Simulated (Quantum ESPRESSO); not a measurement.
Two runs for the Al L₃ edge of atom 4 in Dy3AlC (Pm-3m). Run A: Quantum ESPRESSO XSpectra, LDA, excited-electron core hole (neutral cell), 10-atom cell with 6.9 Å between holes, 6×6×6 k points, dipole transitions, Lorentzian half width 0.4 eV, without spin-orbit coupling. Run B differs in one choice.

Energy from the energy zero of the input (xe0, at the border of filled and empty states); intensity scaled to a mean of 1 over the first 20 eV:

```csv
E (eV),A,B
-2.0,0.06,0.07
-1.5,0.08,0.09
-1.0,0.12,0.13
-0.5,0.19,0.21
0.0,0.42,0.48
0.5,0.69,0.80
1.0,0.95,1.16
1.5,1.38,1.51
2.0,1.42,1.25
2.5,1.21,1.38
3.0,1.60,1.96
3.5,2.03,1.98
4.0,1.97,1.74
4.5,1.63,1.72
5.0,1.69,2.03
5.5,1.78,1.73
6.0,1.84,1.57
6.5,1.62,1.53
7.0,1.52,1.33
7.5,1.21,1.24
8.0,1.15,1.19
8.5,1.16,1.24
9.0,1.16,0.96
9.5,0.98,0.85
10.0,0.92,1.02
10.5,0.92,0.88
11.0,0.85,0.70
11.5,0.74,0.60
12.0,0.63,0.67
12.5,0.62,0.67
13.0,0.63,0.60
13.5,0.60,0.55
14.0,0.58,0.56
14.5,0.56,0.56
15.0,0.54,0.57
15.5,0.57,0.59
16.0,0.59,0.66
16.5,0.65,0.72
17.0,0.65,0.60
17.5,0.59,0.55
18.0,0.53,0.46
18.5,0.46,0.51
19.0,0.48,0.46
19.5,0.48,0.43
20.0,0.49,0.51
20.5,0.55,0.65
21.0,0.58,0.64
21.5,0.62,0.56
22.0,0.60,0.55
22.5,0.56,0.56
23.0,0.50,0.53
23.5,0.49,0.51
24.0,0.51,0.52
24.5,0.52,0.60
25.0,0.57,0.60
25.5,0.62,0.57
26.0,0.53,0.48
26.5,0.50,0.46
27.0,0.48,0.51
27.5,0.48,0.50
28.0,0.47,0.43
28.5,0.47,0.51
29.0,0.49,0.50
29.5,0.47,0.41
30.0,0.44,0.37
30.5,0.39,0.34
31.0,0.34,0.33
31.5,0.34,0.36
32.0,0.37,0.37
```

**Question.** What was changed?
a) the volume of the cell
b) the size of the supercell
c) the k mesh of the field
d) the broadening

(b): run B changes the supercell atoms from 10 to 5. The scaled spectrum changes by 12 % r.m.s. Another feature, at 5.0 eV (2.04), becomes the highest below 16 eV; the one at 3.6 eV (2.03) is now at 3.2 eV (2.04). Other settings could leave a like mark; this is the one that was changed.

Measured cost of this study's runs, whether or not they are used above (LDA, Dy3AlC, cutoff 40 Ry), all on 4 MPI ranks of AMD EPYC 9R45 (Zen 5), shared host:

| program | run | atoms | k-mesh | core hole | wall time |
| --- | --- | --- | --- | --- | --- |
| Quantum ESPRESSO's pw.x | SCF | 5 | 6×6×6 | – | 9.4 s |
| Quantum ESPRESSO's pw.x | SCF | 10 | 5×5×5 | XCH | 22 s |
| Quantum ESPRESSO's xspectra.x | absorption spectrum | 10 | 6×6×6 | XCH | 5.1 min |
| Quantum ESPRESSO's pw.x | SCF | 5 | 5×5×5 | XCH | 7.8 s |
| Quantum ESPRESSO's xspectra.x | absorption spectrum | 5 | 6×6×6 | XCH | 51 s |

Each time is that of one step. Some steps read the files of earlier runs, which need not all be listed here.

[Banner, clock and machine lines of the logs are left out without a mark of their own.]

[Logs are printed without paths, hosts, clocks, repeated set-up lines and the standing remarks that a program may print on its own settings, such as how far it seeks lower states.]

[Hosts, paths, dates, database ids (printed as entryN), source tags and the programs' standing remarks are cut or masked in the printed files.]

[Lists of maxima count a maximum above −3 eV only where it reaches 4 % of the highest in the window and stands out from its surroundings by 2 % of it (1.5 % where it reaches 55 %); shoulders and weaker maxima are passed over, and of the rest the first, up to two pre-edge ones and the few strongest are named.]

[This study's Quantum ESPRESSO runs used version 7.5.]
